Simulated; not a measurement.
**Charge state +2 of H_Se in CdSe (P6_3mc)**

Wanted: the geometry of H_Se at charge +2 in CdSe (P6_3mc), and the states that it brings. We take a cell of 72 host atoms with 1 Se taken out and 1 H put in.

Program: an electronic-structure code. Level of theory: plane-wave PAW DFT, r2SCAN; relaxation and single points of a defect supercell at fixed charge in a uniform background. Results are calculated unless marked as measured.

## (1) The starting structure

The cell holds 72 atoms: 36 Cd, 35 Se and 1 H. Its edges and angles: a = 13.023 Å, b = 13.023 Å, c = 14.159 Å, α = 90.0°, β = 90.0°, γ = 120.0°. It derives from CdSe (space group P6_3mc). Nearest the centre at fractional (0.556, 0.444, 0.438): H36 at 0.00 Å, Cd29 at 2.66 Å, Cd61 at 2.66 Å, Cd37 at 2.66 Å, Cd34 at 2.66 Å, Se27 at 4.34 Å, Se31 at 4.34 Å, Se59 at 4.34 Å. The cell carries charge +2.

Known beforehand: the electronic dielectric constant, (8.02, 8.02, 8.09), and the static one, (11.43, 11.43, 12.09), computed on the host (DFPT, PBEsol, on the r2SCAN cell), and a cell off the functional's own equilibrium shifts the ionic part.

The cell's shortest repeat is 13.0 Å.

The total moment is held at 1 μB.

## (2) Relaxing the atoms, r2SCAN

Each atom starts 0.05 Å or so off its site in a random direction: a symmetric start keeps its symmetry, and would miss off-centre moves and Jahn–Teller distortions. Forces are taken at one point at (¼, ¼, ¼). The cell holds 2 electrons fewer than the neutral one, with a uniform background that keeps it neutral on the whole. The electron count is odd, so at least one spin is unpaired; this run locks the moment at 1 μB.

Contents of qp2_M1.relax/input.yaml:

```yaml
crystal:
  lattice:
    - [13.02269577, 0.0, 0.0]
    - [-6.51134789, 11.27798537, 0.0]
    - [0.0, 0.0, 14.15932736]
  atoms:
    - { symbol: Cd, position: [0.11111111, 0.22222222, 2.861e-05] }
    - { symbol: Cd, position: [0.22222222, 0.11111111, 0.25002861] }
    - { symbol: Se, position: [0.11111111, 0.22222222, 0.18797139] }
    - { symbol: Se, position: [0.22222222, 0.11111111, 0.43797139] }
    - { symbol: Cd, position: [0.11111111, 0.22222222, 0.50002861] }
    - { symbol: Cd, position: [0.22222222, 0.11111111, 0.75002861] }
    - { symbol: Se, position: [0.11111111, 0.22222222, 0.68797139] }
    - { symbol: Se, position: [0.22222222, 0.11111111, 0.93797139] }
    - { symbol: Cd, position: [0.11111111, 0.55555556, 2.861e-05] }
    - { symbol: Cd, position: [0.22222222, 0.44444444, 0.25002861] }
    - { symbol: Se, position: [0.11111111, 0.55555556, 0.18797139] }
    - { symbol: Se, position: [0.22222222, 0.44444444, 0.43797139] }
    - { symbol: Cd, position: [0.11111111, 0.55555556, 0.50002861] }
    - { symbol: Cd, position: [0.22222222, 0.44444444, 0.75002861] }
    - { symbol: Se, position: [0.11111111, 0.55555556, 0.68797139] }
    - { symbol: Se, position: [0.22222222, 0.44444444, 0.93797139] }
    - { symbol: Cd, position: [0.11111111, 0.88888889, 2.861e-05] }
    - { symbol: Cd, position: [0.22222222, 0.77777778, 0.25002861] }
    - { symbol: Se, position: [0.11111111, 0.88888889, 0.18797139] }
    - { symbol: Se, position: [0.22222222, 0.77777778, 0.43797139] }
    - { symbol: Cd, position: [0.11111111, 0.88888889, 0.50002861] }
    - { symbol: Cd, position: [0.22222222, 0.77777778, 0.75002861] }
    - { symbol: Se, position: [0.11111111, 0.88888889, 0.68797139] }
    - { symbol: Se, position: [0.22222222, 0.77777778, 0.93797139] }
    - { symbol: Cd, position: [0.44444444, 0.22222222, 2.861e-05] }
    - { symbol: Cd, position: [0.55555556, 0.11111111, 0.25002861] }
    - { symbol: Se, position: [0.44444444, 0.22222222, 0.18797139] }
    - { symbol: Se, position: [0.55555556, 0.11111111, 0.43797139] }
    - { symbol: Cd, position: [0.44444444, 0.22222222, 0.50002861] }
    - { symbol: Cd, position: [0.55555556, 0.11111111, 0.75002861] }
    - { symbol: Se, position: [0.44444444, 0.22222222, 0.68797139] }
    - { symbol: Se, position: [0.55555556, 0.11111111, 0.93797139] }
    - { symbol: Cd, position: [0.44444444, 0.55555556, 2.861e-05] }
    - { symbol: Cd, position: [0.55555556, 0.44444444, 0.25002861] }
    - { symbol: Se, position: [0.44444444, 0.55555556, 0.18797139] }
    - { symbol: H, position: [0.55555556, 0.44444444, 0.43797139] }
    - { symbol: Cd, position: [0.44444444, 0.55555556, 0.50002861] }
    - { symbol: Cd, position: [0.55555556, 0.44444444, 0.75002861] }
    - { symbol: Se, position: [0.44444444, 0.55555556, 0.68797139] }
    - { symbol: Se, position: [0.55555556, 0.44444444, 0.93797139] }
    - { symbol: Cd, position: [0.44444444, 0.88888889, 2.861e-05] }
    - { symbol: Cd, position: [0.55555556, 0.77777778, 0.25002861] }
    - { symbol: Se, position: [0.44444444, 0.88888889, 0.18797139] }
    - { symbol: Se, position: [0.55555556, 0.77777778, 0.43797139] }
    - { symbol: Cd, position: [0.44444444, 0.88888889, 0.50002861] }
    - { symbol: Cd, position: [0.55555556, 0.77777778, 0.75002861] }
    - { symbol: Se, position: [0.44444444, 0.88888889, 0.68797139] }
    - { symbol: Se, position: [0.55555556, 0.77777778, 0.93797139] }
    - { symbol: Cd, position: [0.77777778, 0.22222222, 2.861e-05] }
    - { symbol: Cd, position: [0.88888889, 0.11111111, 0.25002861] }
    - { symbol: Se, position: [0.77777778, 0.22222222, 0.18797139] }
    - { symbol: Se, position: [0.88888889, 0.11111111, 0.43797139] }
    - { symbol: Cd, position: [0.77777778, 0.22222222, 0.50002861] }
    - { symbol: Cd, position: [0.88888889, 0.11111111, 0.75002861] }
    - { symbol: Se, position: [0.77777778, 0.22222222, 0.68797139] }
    - { symbol: Se, position: [0.88888889, 0.11111111, 0.93797139] }
    - { symbol: Cd, position: [0.77777778, 0.55555556, 2.861e-05] }
    - { symbol: Cd, position: [0.88888889, 0.44444444, 0.25002861] }
    - { symbol: Se, position: [0.77777778, 0.55555556, 0.18797139] }
    - { symbol: Se, position: [0.88888889, 0.44444444, 0.43797139] }
    - { symbol: Cd, position: [0.77777778, 0.55555556, 0.50002861] }
    - { symbol: Cd, position: [0.88888889, 0.44444444, 0.75002861] }
    - { symbol: Se, position: [0.77777778, 0.55555556, 0.68797139] }
    - { symbol: Se, position: [0.88888889, 0.44444444, 0.93797139] }
    - { symbol: Cd, position: [0.77777778, 0.88888889, 2.861e-05] }
    - { symbol: Cd, position: [0.88888889, 0.77777778, 0.25002861] }
    - { symbol: Se, position: [0.77777778, 0.88888889, 0.18797139] }
    - { symbol: Se, position: [0.88888889, 0.77777778, 0.43797139] }
    - { symbol: Cd, position: [0.77777778, 0.88888889, 0.50002861] }
    - { symbol: Cd, position: [0.88888889, 0.77777778, 0.75002861] }
    - { symbol: Se, position: [0.77777778, 0.88888889, 0.68797139] }
    - { symbol: Se, position: [0.88888889, 0.77777778, 0.93797139] }
  host:
    repeats: [3, 3, 2]
    atoms:
      - { symbol: Cd, position: [0.33333333, 0.66666667, 5.722e-05] }
      - { symbol: Cd, position: [0.66666667, 0.33333333, 0.50005722] }
      - { symbol: Se, position: [0.33333333, 0.66666667, 0.37594278] }
      - { symbol: Se, position: [0.66666667, 0.33333333, 0.87594278] }
total_charge: 2
basis:
  ecutwfc: 500
  xc_grid: 2
hamiltonian:
  xc: r2scan
  pseudopotentials: { kind: paw, paw: { folder: soft_1 } }
kpoints:
  mp_grid: { grid: [1, 1, 1], shift: [0.25, 0.25, 0.25] }
magnetization:
  spin_polarized: true
  initial_magnetization: 1
  spin_locking: { lock_magnetization: hard }
scf:
  occupations: { method: fixed }
  max_iter: 60
output:
  forces: true
  charged_corrections:
    epsilon: [8.02, 8.02, 8.09]
    static_epsilon: [11.43, 11.43, 12.09]
    defect_position: [0.555556, 0.444444, 0.437971]
relax:
  f_tol: 0.02
  max_steps: 80
  random_displacement: { amplitude: 0.05, seed: 819 }
checkpoint:
  write: "../qp2_M1.relax.run"
  compress: false
  write_wavefunctions: true
  write_every: 100000
```

Started as:

```sh
$ dft run input.yaml --threads 5 --pin off --max-ram 37683MiB --backend cuda --events-out ev --progress --plain --runs-dir out
```

Numbers of over 12 decimals in the logs are rounded to 6 here.

The program printed:

```text
[... repeated set-up lines and file paths are left out, and long positions are rounded to six places ...]
Warning: This run holds its total moment fixed (magnetization.spin_locking.lock_magnetization: hard) and mixes its density by anderson or broyden (scf.mixing.algorithm, typed or taken by auto). [...]
Engine: dft, x86_64-unknown-linux-gnu
Pseudopotentials: kind: paw
Pseudopotential: Cd, paw, valence charge 20, recommended cutoff 500 eV (meta_gga), soft_1/Cd.paw
Pseudopotential: Se, paw, valence charge 16, recommended cutoff 500 eV (meta_gga), soft_1/Se.paw
Pseudopotential: H, paw, valence charge 1, recommended cutoff 500 eV (meta_gga), soft_1/H.paw
Functional definition: r2SCAN
  parameter k0 = 0.174
  parameter k1 = 0.065
  parameter a1 = 4.9479
  exchange = r2scan_x(k0 = k0, k1 = k1, a1 = a1)
  correlation = r2scan_c
device memory: the entry about to start is reckoned to put 17.8 GiB on a device that reports 78.6 GiB free
GPU FFT provider: cuFFT
GPU libraries: cuBLAS 13.8.2, cuFFT 12.4.0, cuSOLVER 12.3.4
Crystal: 72 atoms, lattice volume = 2079.577 Å³
Basis set: ecut = 500 eV, 52785 PW (Γ), exchange–correlation on 192×192×216 points (8 copies of the dense FFT grid, shifted against one another)
Bands: 768, of which v1, the nominal top of the filled ones, is band 640 counted from 1 (639 counted from 0)
Symmetry: 1 space group operations
k-points: 1
Non-local potential: Cd, projectors of the file, l = 0: 3, l = 1: 2, l = 2: 2, l = 3: 1
Non-local potential: Se, projectors of the file, l = 0: 2, l = 1: 2, l = 2: 3, l = 3: 1
Non-local potential: H, projectors of the file, l = 0: 2, l = 1: 1
PAW form: soft (Blöchl's): semilocal exchange-correlation on the pseudo side does not see the compensation charge
PAW frozen core: Cd, regenerated for the run's functional (the file was generated under x = pbe(κ = 0.804, μ = 0.219515), c = pbe(β = 0.066725))
PAW frozen core: Se, regenerated for the run's functional (the file was generated under x = pbe(κ = 0.804, μ = 0.219515), c = pbe(β = 0.066725))
PAW one-centre angular grid: Cd, 590 points (default); XC on 160 Gauss nodes
PAW one-centre angular grid: Se, 590 points (default); XC on 160 Gauss nodes
PAW one-centre angular grid: H, 302 points (default); XC on 160 Gauss nodes
Starting moments: Σ|m| = 1 μB on 72 of 72 sites
Initial wavefunctions: pseudopotential atomic-orbital guess
GPU buffer pool allocated for 995328 grid points (all kernels)
GPU transforms: local potential and band sums: pruned to the plane-wave sphere, on 96×96×108
Functional: x = r2scan, c = r2scan; τ floored in thin density (d = 2e-4 eV/Å³)
SCF iter   1: F=—  HF=-489490.395038 eV  |F-HF|=—  |Δ(HF+E_count)|=         —  Δρ=2.70e-2 (↑2.69e-2 ↓2.70e-2)  dr2=5.83e1  dr2_τ=2.46e-2  dr2_m=2.53e-2  M=1.000 μB ∫|m|=1.023 μB  β_m=1.20  ethr=3.10e-3  ⟨swp⟩=5.0  Hψ=4200  notcnv=0  defer=250
preconditioner: auto → Resta (q_TF=auto, 2.516 Å⁻¹)  ε∞=3.4  [insulator: Δε(μ)=0.088 eV  Ē_g=13.197 eV  n_scr=562 (ndim 8)  ℏωp=20.6 eV  f_vac=0.175  ε∞_Penn≈3.4]
spin=Collinear: Resta preconditioning applied to the charge; magnetization (m = ρ↑ − ρ↓) channel mixes plain (no charge-response kernel on spin).
SCF iter   2: F=—  HF=-489477.711801 eV  |F-HF|=—  |Δ(HF+E_count)|=    1.27e1  Δρ=1.57e-2 (↑1.57e-2 ↓1.57e-2)  dr2=1.89e1  dr2_τ=1.89e-1  dr2_m=8.65e-4  M=1.000 μB ∫|m|=1.171 μB  β_m=1.20  ethr=3.10e-3  ⟨swp⟩=2.0  Hψ=2284  notcnv=0  defer=248  κ⁻¹=1.0e0(r=1)
SCF iter   3: F=—  HF=-489473.364908 eV  |F-HF|=—  |Δ(HF+E_count)|=    4.35e0  Δρ=6.10e-3 (↑6.10e-3 ↓5.90e-3)  dr2=1.78e0  dr2_τ=1.08e-2  dr2_m=1.25e-3  M=1.000 μB ∫|m|=1.239 μB  β_m=1.20  ethr=1.48e-3  ⟨swp⟩=3.0  Hψ=1872  notcnv=0  defer=252  κ⁻¹=1.6e-2(r=2)
SCF iter   4: F=—  HF=-489473.339086 eV  |F-HF|=—  |Δ(HF+E_count)|=   2.58e-2  Δρ=3.32e-3 (↑3.15e-3 ↓3.32e-3)  dr2=5.85e-1  dr2_τ=3.09e-3  dr2_m=9.15e-4  M=1.000 μB ∫|m|=1.183 μB  β_m=1.20  ethr=1.39e-4  ⟨swp⟩=2.0  Hψ=1712  notcnv=0  defer=253  κ⁻¹=7.6e-3(r=3)
SCF iter   5: F=—  HF=-489473.423374 eV  |F-HF|=—  |Δ(HF+E_count)|=   8.43e-2  Δρ=6.82e-4 (↑6.27e-4 ↓6.82e-4)  dr2=6.57e-2  dr2_τ=2.39e-4  dr2_m=2.76e-4  M=1.000 μB ∫|m|=1.169 μB  β_m=1.20  ethr=4.58e-5  ⟨swp⟩=3.0  Hψ=2571  notcnv=0  defer=253  κ⁻¹=5.3e-4(r=4)
SCF iter   6: F=—  HF=-489473.435292 eV  |F-HF|=—  |Δ(HF+E_count)|=   1.19e-2  Δρ=4.57e-4 (↑4.57e-4 ↓3.70e-4)  dr2=1.58e-2  dr2_τ=5.84e-5  dr2_m=3.64e-4  M=1.000 μB ∫|m|=1.181 μB  β_m=1.20  ethr=5.14e-6  ⟨swp⟩=3.0  Hψ=1910  notcnv=0  defer=253  κ⁻¹=2.6e-4(r=5)
SCF iter   7: F=—  HF=-489473.446531 eV  |F-HF|=—  |Δ(HF+E_count)|=   1.12e-2  Δρ=3.10e-4 (↑2.86e-4 ↓3.10e-4)  dr2=6.70e-3  dr2_τ=2.77e-5  dr2_m=2.19e-5  M=1.000 μB ∫|m|=1.178 μB  β_m=1.20  ethr=1.24e-6  ⟨swp⟩=2.0  Hψ=1900  notcnv=0  defer=253  κ⁻¹=5.4e-5(r=6)
SCF iter   8: F=—  HF=-489473.443464 eV  |F-HF|=—  |Δ(HF+E_count)|=   3.07e-3  Δρ=1.33e-4 (↑1.25e-4 ↓1.33e-4)  dr2=1.34e-3  dr2_τ=9.63e-6  dr2_m=5.70e-5  M=1.000 μB ∫|m|=1.176 μB  β_m=1.20  ethr=5.24e-7  ⟨swp⟩=2.0  Hψ=2180  notcnv=0  defer=253  κ⁻¹=9.0e-6(r=7)
[...]
relax step  16: F+E_penalty+E_count = -489474.61219838 eV  Δ(F+E_penalty+E_count) = -9.264e-4 eV  max|allowed force component| = 5.358e-3 eV/Å  Δτ_max = 0.0064 Å  (9 SCF iters, accepted)
NSCF: frozen V_eff on 1 k-points
the band table was solved once a step of the walk had ended and its energy, with any forces and stress, was formed, with the checks that follow a solve (6042 applications of the Hamiltonian). They found nothing against the state; [...]
iter 1 solved again at ethr=2.55e-12 eV; its pass at ethr=3.10e-3 eV (dr2=3.26e-8 eV) is discarded
SCF iter   1: F=—  HF=-489474.612198 eV  |F-HF|=—  |Δ(HF+E_count)|=         —  Δρ=8.67e-7 (↑8.67e-7 ↓8.50e-7)  dr2=3.26e-8  dr2_τ=4.78e-10  dr2_m=3.70e-10  M=1.000 μB ∫|m|=1.175 μB  β_m=1.20  ethr=2.55e-12  ⟨swp⟩=2.0  Hψ=5545  notcnv=0
SCF iter   2: F=-489474.612198 eV  HF=-489474.612198 eV  |F-HF|=2.50e-8  |Δ(HF+E_count)|=   1.99e-8  Δρ=6.48e-7 (↑6.44e-7 ↓6.48e-7)  dr2=2.02e-8  dr2_τ=2.32e-10  dr2_m=3.31e-11  M=1.000 μB ∫|m|=1.175 μB  ethr=2.55e-12  ⟨swp⟩=2.0  Hψ=2823  notcnv=0
SCF 17 converged in 2 iterations: F = -489474.612198 eV  dr2 = 2.02e-8
NSCF: frozen V_eff on 1 k-points
the band table was solved once a step of the walk had ended and its energy, with any forces and stress, was formed, with the checks that follow a solve (4716 applications of the Hamiltonian). They found nothing against the state; [...]
SCF converged after 2 iterations
Stability not checked: this state was not tested for a lower state beside it, because the mixer in use, unlike msr1, does not test its closes by its own steps (another_mixer; see scf.mixing.algorithm and scf.lower_state_search)
Magnetization: 1.0000 μB (640.0000 up, 639.0000 down)
Absolute magnetization: 1.1618 μB (∫|ρ↑−ρ↓|, with the PAW one-centre terms)
Spin contamination: 0.0006 ħ² per cell (⟨S²⟩ above its minimum at these occupations)
Per-site moments (μB) at R_I (Å): [(0.00295952, 1.091759), (0.00226513, 1.088572), (0.019574, 1.091591), [... 69 left out ...]
Free energy (F): -489474.612198 eV
Harris-Foulkes:  -489474.612198 eV  (|F-HF|=2.50e-8)
Internal energy: -489474.612198 eV  (E = F + TS)
E sigma→0 (E₀):  -489474.612198 eV
Fermi energy:    6.224009 (↑ 6.224009, ↓ 6.220884) eV
--- Per-component energies (eV) ---
  E_band       = -33845.739274
  E_kinetic    = 19727.838658
  E_local      = -241597.406839  (includes V_loc(G=0)·N_el)
  E_nonlocal   = -8017.223034
  E_hartree    = 117197.508009
  E_xc         = -8160.983582
  E_vxc        = -11176.032827  (∫ρ·V_xc dr)
  E_paw        = -223356.322530  (= ΣΔE_a)
  E_vpaw       = -27881.828732  (= ΣTr[D̂ρ^β])
  E_aug_tail   = 0.000136  (compensation charges beyond the density's cutoff)
  E_vtau       = 703.899000  (kinetic-family band-sum trace: ∫τ·v_τ [+ j·A + Jᵃ·Aᵃ] dr)
  E_ewald      = -145185.924884
  E_core_change = -82.098131  (= ΣΔE_core)
  E_smearing   = -0.000000  (= −TS)
  E_closure    = 0.000000  (closes the sum)
  E_deformation_potential = 24.801459  (in the stress; not in F)
  Σ components = -489474.612198   (vs F -489474.612198, Δ=0.00e0)
--- Forces (eV/Å), atoms counted from 1 ---
  atom   1  Cd     0.00020529    -0.00015924    -0.00054171
  atom   2  Cd    -0.00116690    -0.00046689     0.00021066
  [... 24 atoms left out ...]
  atom  27  Se     0.00008180     0.00211339    -0.00100519
  [... 1 atom left out ...]
  atom  29  Cd     0.00003089     0.00046387     0.00092197
  [... 1 atom left out ...]
  atom  31  Se    -0.00061778    -0.00138646    -0.00206501
  [... 2 atoms left out ...]
  atom  34  Cd     0.00025619     0.00027022    -0.00044417
  [... 1 atom left out ...]
  atom  36  H     -0.00148792     0.00262136     0.00079914
  atom  37  Cd     0.00373588     0.00087096    -0.00051134
  [... 1 atom left out ...]
  atom  39  Se     0.00206305    -0.00029519    -0.00108621
  [... 19 atoms left out ...]
  atom  59  Se    -0.00044162    -0.00061634    -0.00093345
  [... 1 atom left out ...]
  atom  61  Cd    -0.00072757    -0.00061374    -0.00047959
  [... 1 atom left out ...]
  atom  63  Se     0.00053987     0.00023844    -0.00147342
  [... 9 atoms left out ...]
  max |Σ_I F_I| component: 4.62e-3 eV/Å
--- Charged-cell corrections in eV (Makov–Payne, q = +2.000 e, ε = [11.430, 11.430, 12.090]) ---
  F (periodic)     = -489474.612198  (uncorrected; the corrections below are reported, never added to it)
  E_corr1          = +0.551102  (monopole, q²α_M/2ε̄L, of the cell on which ε is isotropic)
  F Makov-Payne    = -489474.061096  (F + E_corr1; no measured alignment; for a localised charge, not one spread in a band: unchecked)
  no potential alignment in this run, which stands beside a crystal: run the host's input off dft write-host-input, and read the two finished runs by dft place-levels (neither reads a slab, a wire or a sheet, whose cell leaves a vacuum)
--- Band table (eV) ---
  k-point 0 ↑: bands = ["-98.2823", "-98.2277", "-98.0038", "-97.9793", [... 760 left out ...] "14.8115", "14.8635", "14.8916", "14.9539"]
  k-point 0 ↓: bands = ["-98.2807", "-98.2258", "-98.0024", "-97.9787", [... 760 left out ...] "14.8196", "14.8723", "14.9007", "14.9620"]
--- Relaxed structure (16 steps of the walk, 15 accepted, 0 SCFs on fresh bases) ---
  F+E_penalty+E_count = -489474.61219838 eV   max|allowed force component| = 5.358e-3 eV/Å
  atoms:
    - { symbol: Cd, position: [0.110066, 0.223862, 0.000225] }
    - { symbol: Cd, position: [0.217948, 0.106529, 0.248839] }
    [... 24 atoms left out ...]
    - { symbol: Se, position: [0.441188, 0.215750, 0.188887] }
    [... 1 atom left out ...]
    - { symbol: Cd, position: [0.414956, 0.166251, 0.515322] }
    [... 1 atom left out ...]
    - { symbol: Se, position: [0.445008, 0.222631, 0.692704] }
    [... 2 atoms left out ...]
    - { symbol: Cd, position: [0.556507, 0.444277, 0.200252] }
    [... 1 atom left out ...]
    - { symbol: H, position: [0.585484, 0.505650, 0.474303] }
    - { symbol: Cd, position: [0.470891, 0.555383, 0.500488] }
    [... 1 atom left out ...]
    - { symbol: Se, position: [0.445980, 0.553596, 0.687930] }
    [... 19 atoms left out ...]
    - { symbol: Se, position: [0.784313, 0.558940, 0.187470] }
    [... 1 atom left out ...]
    - { symbol: Cd, position: [0.749548, 0.554446, 0.500502] }
    [... 1 atom left out ...]
    - { symbol: Se, position: [0.774883, 0.553217, 0.687791] }
    [... 9 atoms left out ...]
```

The job ended after 66 s (1 × NVIDIA H100 80GB HBM3 with 5 threads of AMD EPYC 7R13 (Zen 3), shared host; peak memory 6.7 GiB).

Relaxation path:

```tsv
step	energy less that of the first step (eV)	largest force component (eV/Å)
1	0.0000	0.6057
2	-0.3414	0.4301
3	-0.5760	0.1332
4	-0.6019	0.1873
5	-0.7008	0.2994
6	-0.6579	1.1432
7	-0.7798	0.2954
8	-0.8470	0.2536
9	-0.9183	0.1779
10	-0.9987	0.1520
11	-1.0835	0.2678
12	-1.1386	0.1953
13	-1.1559	0.1090
14	-1.1652	0.0435
15	-1.1670	0.0321
16	-1.1679	0.0054
```

Relaxation step 6 was tried and not accepted.

The atoms that moved most (Å, from the sites as typed, ahead of the random displacement, the mean shift of all atoms taken out):

```tsv
atom	dx	dy	dz	length
H36	-0.006	0.695	0.510	0.862
Cd34	0.016	0.003	-0.709	0.709
Cd29	-0.017	-0.626	0.212	0.662
Cd61	-0.357	-0.008	0.002	0.358
Cd37	0.348	0.003	0.002	0.348
Se12	0.175	0.102	0.065	0.213
Se60	-0.175	0.092	0.061	0.207
Cd69	-0.019	0.115	-0.017	0.118
```

The largest force component ends at 0.0054 eV/Å, within the tolerance of 0.02 eV/Å. The energy fell by 1.17 eV, counted from the randomly displaced start.

Neighbours of H36 at the end:

```tsv
atom	distance (Å)
Cd61	1.936
Cd37	1.937
Se68	3.737
Se39	3.738
Se44	3.745
Se63	3.752
Cd29	3.872
Cd34	3.942
```

(Part 1 of 2 ends here.)

[Logs are printed without paths, hosts, clocks, repeated set-up lines and the standing remarks that a program may print on its own settings, such as how far it seeks lower states.]

[Hosts, paths, dates, database ids (printed as entryN), source tags and the programs' standing remarks are cut or masked in the printed files.]

[A defect's name tells the site on which it was built; relaxed atoms can leave that site.]

[For some hosts the program warned that the k-mesh of the response run may be too coarse for force constants and the static dielectric constant; such warnings are not shown here.]
